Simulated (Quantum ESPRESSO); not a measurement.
# Magnetic state of ErH2 from several starts

Does ErH2 prefer parallel or opposed moments, or none?

Method: PBE with U = 7.5 eV on Er f (atomic projectors); plane waves with SSSP 1.3 efficiency PBE potentials, no spin-orbit coupling, in Quantum ESPRESSO 7.5.

Report form: the programs' logs are mostly left out.

## Step 1: The starting structure

The structure is cubic, space group Fm-3m (No. 225). The conventional cell has a = 5.123 Å, b = 5.123 Å, c = 5.123 Å, α = 90.00°, β = 90.00°, γ = 90.00°. Nearest to Er lie 8 H at 2.22 Å. Nearest to H lie 4 Er at 2.22 Å. Farther neighbours are not listed.

Coordinates:

```cif
data_structure
_symmetry_space_group_name_H-M 'P 1'
_symmetry_Int_Tables_number 1
_cell_length_a 3.6225
_cell_length_b 3.6225
_cell_length_c 3.6225
_cell_angle_alpha 60.000
_cell_angle_beta 60.000
_cell_angle_gamma 60.000
_cell_volume 33.61
loop_
_atom_site_label
_atom_site_type_symbol
_atom_site_fract_x
_atom_site_fract_y
_atom_site_fract_z
_atom_site_occupancy
Er1 Er 0.00000 0.00000 0.00000 1
H2 H 0.25000 0.25000 0.25000 1
H3 H 0.75000 0.75000 0.75000 1
```

The cell comes from the Crystallography Open Database.

## Step 2: Start 1: ferro +

The signs are those of the starting moments on the seeded atoms, the atoms that are given a moment.

File pw.in:

```
&CONTROL
  calculation = 'scf'
  prefix = 'pwscf'
  outdir = './tmp'
  pseudo_dir = './pseudo'
  disk_io = 'nowf'
/
&SYSTEM
  ibrav = 0
  nat = 3
  ntyp = 2
  ecutwfc = 60
  ecutrho = 480
  nbnd = 21
  occupations = 'smearing'
  smearing = 'fd'
  degauss = 0.00367493
  nspin = 2
  starting_magnetization(1) = 0.1364
  starting_magnetization(2) = 0
/
&ELECTRONS
  conv_thr = 6d-09
  electron_maxstep = 150
  mixing_beta = 0.3
/
ATOMIC_SPECIES
Er    167.2590 Er.paw.z_22.atompaw.wentzcovitch.v1.2.upf
H       1.0080 H.pbe-rrkjus_psl.1.0.0.UPF
CELL_PARAMETERS angstrom
   0.0000000000    2.5615000000    2.5615000000
   2.5615000000    0.0000000000    2.5615000000
   2.5615000000    2.5615000000    0.0000000000
ATOMIC_POSITIONS crystal
Er      0.0000000000    0.0000000000    0.0000000000
H       0.2500000000    0.2500000000    0.2500000000
H       0.7500000000    0.7500000000    0.7500000000
K_POINTS automatic
10 10 10 0 0 0
HUBBARD {atomic}
U Er-4f 7.5000
```

Launch:

```
> OMP_NUM_THREADS=1 mpirun -n 2 pw.x -nk 2 -in pw.in > pw.out
```

It took 1.7 min on 2 MPI ranks of Arm Neoverse V1, shared host; peak memory 0.58 GiB; 3.4 min of CPU time.

Spin moment in the atom's sphere by atom:

```
atom  spin moment in the atom's sphere (μB)
 Er1                                   2.65
  H2                                  -0.01
  H3                                  -0.01
```

Read from the output:

| Item | Value |
| --- | --- |
| smearing term TS | 0.07006 eV |
| magnetization | 2.581 μB |
| absolute magnetization | 2.764 μB |
| final state | ferromagnetic |

## Step 3: Run 2 (antiferro q=(0,1/2,1/2) +−)

The cell is doubled to 6 atoms to hold this order. The wavevector q is in fractions of the reciprocal vectors of the crystal's primitive cell, as the cells of these inputs are built from it; moments change sign between cells as cos(2π q·R).

File pw.in:

```
&CONTROL
  calculation = 'scf'
  prefix = 'pwscf'
  outdir = './tmp'
  pseudo_dir = './pseudo'
  disk_io = 'nowf'
/
&SYSTEM
  ibrav = 0
  nat = 6
  ntyp = 3
  ecutwfc = 60
  ecutrho = 480
  nbnd = 34
  occupations = 'smearing'
  smearing = 'fd'
  degauss = 0.00367493
  nspin = 2
  starting_magnetization(1) = 0.1364
  starting_magnetization(2) = -0.1364
  starting_magnetization(3) = 0
/
&ELECTRONS
  conv_thr = 1.2d-08
  electron_maxstep = 150
  mixing_beta = 0.3
/
ATOMIC_SPECIES
Er1   167.2590 Er.paw.z_22.atompaw.wentzcovitch.v1.2.upf
Er2   167.2590 Er.paw.z_22.atompaw.wentzcovitch.v1.2.upf
H       1.0080 H.pbe-rrkjus_psl.1.0.0.UPF
CELL_PARAMETERS angstrom
   0.0000000000    2.5615000000    2.5615000000
   5.1230000000    0.0000000000    5.1230000000
   5.1230000000    2.5615000000    2.5615000000
ATOMIC_POSITIONS crystal
Er1     0.0000000000    0.0000000000    0.0000000000
Er2     0.0000000000    0.5000000000    0.0000000000
H       0.2500000000    0.0000000000    0.2500000000
H       0.2500000000    0.5000000000    0.2500000000
H       0.7500000000    0.0000000000    0.7500000000
H       0.7500000000    0.5000000000    0.7500000000
K_POINTS automatic
10 5 10 0 0 0
HUBBARD {atomic}
U Er1-4f 7.5000
U Er2-4f 7.5000
```

The job ended after 17 min (2 MPI ranks; peak memory 1.3 GiB).

Spin moment in the atom's sphere by atom:

```
atom  spin moment in the atom's sphere (μB)
 Er1                                   2.99
 Er2                                  -2.22
  H3                                   0.00
  H4                                   0.00
  H5                                   0.00
  H6                                   0.00
```

Read from the output:

- smearing term TS: 0.02271 eV
- magnetization: 0.921 μB
- absolute magnetization: 5.452 μB
- final state: ferrimagnetic

## Step 4: Run 3 (antiferro q=(0,0,1/2) +−)

The cell is doubled to 6 atoms to hold this order.

Changes to pw.in since step 3:

```diff
@@ -33,13 +33,13 @@
    0.0000000000    2.5615000000    2.5615000000
-   5.1230000000    0.0000000000    5.1230000000
-   5.1230000000    2.5615000000    2.5615000000
+   2.5615000000    0.0000000000    2.5615000000
+   5.1230000000    5.1230000000    0.0000000000
 ATOMIC_POSITIONS crystal
 Er1     0.0000000000    0.0000000000    0.0000000000
-Er2     0.0000000000    0.5000000000    0.0000000000
-H       0.2500000000    0.0000000000    0.2500000000
-H       0.2500000000    0.5000000000    0.2500000000
-H       0.7500000000    0.0000000000    0.7500000000
-H       0.7500000000    0.5000000000    0.7500000000
+Er2     0.0000000000    0.0000000000    0.5000000000
+H       0.2500000000    0.2500000000    0.1250000000
+H       0.2500000000    0.2500000000    0.6250000000
+H       0.7500000000    0.7500000000    0.3750000000
+H       0.7500000000    0.7500000000    0.8750000000
 K_POINTS automatic
-10 5 10 0 0 0
+10 10 5 0 0 0
 HUBBARD {atomic}
```

The job ended after 19 min (2 MPI ranks; peak memory 1.2 GiB; 39 min of CPU time).

Spin moment in the atom's sphere by atom:

```
atom  spin moment in the atom's sphere (μB)
 Er1                                   2.16
 Er2                                  -2.15
  H3                                   0.00
  H4                                   0.00
  H5                                   0.00
  H6                                   0.00
```

Read from the output:

```yaml
smearing_term_ts: 0.03227 eV
magnetization: 0.01 μB
absolute_magnetization: 4.464 μB
final_state: antiferromagnetic
```

## Step 5: Run 4 (no spin polarisation)

File pw.in:

```
&CONTROL
  calculation = 'scf'
  prefix = 'pwscf'
  outdir = './tmp'
  pseudo_dir = './pseudo'
  disk_io = 'nowf'
/
&SYSTEM
  ibrav = 0
  nat = 3
  ntyp = 2
  ecutwfc = 60
  ecutrho = 480
  nbnd = 19
  occupations = 'smearing'
  smearing = 'fd'
  degauss = 0.00367493
/
&ELECTRONS
  conv_thr = 6d-09
  electron_maxstep = 150
  mixing_beta = 0.3
/
ATOMIC_SPECIES
Er    167.2590 Er.paw.z_22.atompaw.wentzcovitch.v1.2.upf
H       1.0080 H.pbe-rrkjus_psl.1.0.0.UPF
CELL_PARAMETERS angstrom
   0.0000000000    2.5615000000    2.5615000000
   2.5615000000    0.0000000000    2.5615000000
   2.5615000000    2.5615000000    0.0000000000
ATOMIC_POSITIONS crystal
Er      0.0000000000    0.0000000000    0.0000000000
H       0.2500000000    0.2500000000    0.2500000000
H       0.7500000000    0.7500000000    0.7500000000
K_POINTS automatic
10 10 10 0 0 0
HUBBARD {atomic}
U Er-4f 7.5000
```

It took 61 s on 2 MPI ranks; peak memory 0.51 GiB.

Read from the output:

```
smearing term TS : 0.001624 eV
final state      : non-magnetic (no spin polarisation)
```

## Step 6: An input with a fault

As a test, an input with a fault in it is run.

Changes to pw.in since step 5:

```diff
@@ -11,5 +11,6 @@
   ntyp = 2
+  encut = 500
   ecutwfc = 60
   ecutrho = 480
-  nbnd = 19
+  nbnd = 21
   occupations = 'smearing'
@@ -17,2 +18,5 @@
   degauss = 0.00367493
+  nspin = 2
+  starting_magnetization(1) = 0.1364
+  starting_magnetization(2) = 0
 /
@@ -20,3 +24,3 @@
   conv_thr = 6d-09
-  electron_maxstep = 150
+  electron_maxstep = 50
   mixing_beta = 0.3
```

It took 0.74 s on 2 MPI ranks; peak memory 0.05 GiB.

The input was rejected at the start.

The program's message: “read_namelists (1): bad line in namelist &system: " encut = 500" (error could be in the previous line)”

The fault put into the input: a keyword of another program.

## Step 7: The states side by side

An order is kept where moments of 0.15 μB or more survive with the typed signs; meshes match where a doubled cell samples the same k points as the first cell.

Ferrimagnetic means that a moment over 0.15 μB on a transition or rare-earth metal, induced ones included, opposes the net moment. Orders:

```
                     start        final state  typed order kept  energy over the lowest (meV a seeded atom)  largest site moment (μB)  net moment (μB a cell of the first run)  mesh matched  CPU time (s)
                   ferro +      ferromagnetic               yes                                        1919                     2.647                                    2.581           yes         205.1
antiferro q=(0,1/2,1/2) +-      ferrimagnetic               yes                                           0                     2.987                                   0.4604           yes          2010
  antiferro q=(0,0,1/2) +-  antiferromagnetic               yes                                       430.6                     2.162                                 0.005192           yes          2315
      no spin polarisation       non-magnetic                 -                                        2313                         0                                        0           yes         122.2
```

## Step 8: Fillings of the first corrected shells

```
                     start  type  spin                         occupation numbers
                   ferro +    Er    up  0.999 0.999 0.999 1.000 1.000 1.000 1.000
                   ferro +    Er  down  0.010 0.450 0.450 0.450 0.998 0.998 0.998
antiferro q=(0,1/2,1/2) +-   Er1    up  1.000 1.000 1.000 1.000 1.000 1.000 1.000
antiferro q=(0,1/2,1/2) +-   Er1  down  0.004 0.004 0.018 1.000 1.000 1.000 1.000
antiferro q=(0,1/2,1/2) +-   Er2    up  0.002 0.007 0.876 0.876 0.990 0.994 0.994
antiferro q=(0,1/2,1/2) +-   Er2  down  0.993 0.993 0.995 0.997 0.997 0.998 0.998
  antiferro q=(0,0,1/2) +-   Er1    up  0.993 0.993 0.995 0.995 0.996 0.996 0.997
  antiferro q=(0,0,1/2) +-   Er1  down  0.001 0.008 0.904 0.904 0.991 0.991 0.994
  antiferro q=(0,0,1/2) +-   Er2    up  0.000 0.005 0.910 0.910 0.990 0.991 0.991
  antiferro q=(0,0,1/2) +-   Er2  down  0.993 0.993 0.995 0.995 0.995 0.997 0.998
```

## Step 9: What came out

- moments, largest by run: 2.65, 2.99, 2.16, 0 μB
- spread of the energies of the runs with moments: 1919 meV a seeded atom

In words: Under a U these runs seem to end in unlike orbital states: the fillings of their corrected shells differ, or their energies lie too far apart for exchange alone. The differences are then no exchange energies, and the ranking says little of the magnetic order. Seeding all runs from one set of occupation matrices is the usual remedy. Open 4f shells have many stationary orbital fillings, so the state need not be the lowest, and spin-only moments miss the orbital part.

[Logs and program files are shortened in this print: banners, set-up blocks, solver, clock and traceback lines can be left out without a mark of their own.]

[Logs are printed without paths, hosts, clocks, repeated set-up lines and the standing remarks that a program may print on its own settings, such as how far it seeks lower states.]

[Hosts, paths, dates, database ids (printed as entryN), source tags and the programs' standing remarks are cut or masked in the printed files.]

[Where a cell is said to come from a database of computed structures, the database is the Materials Project.]
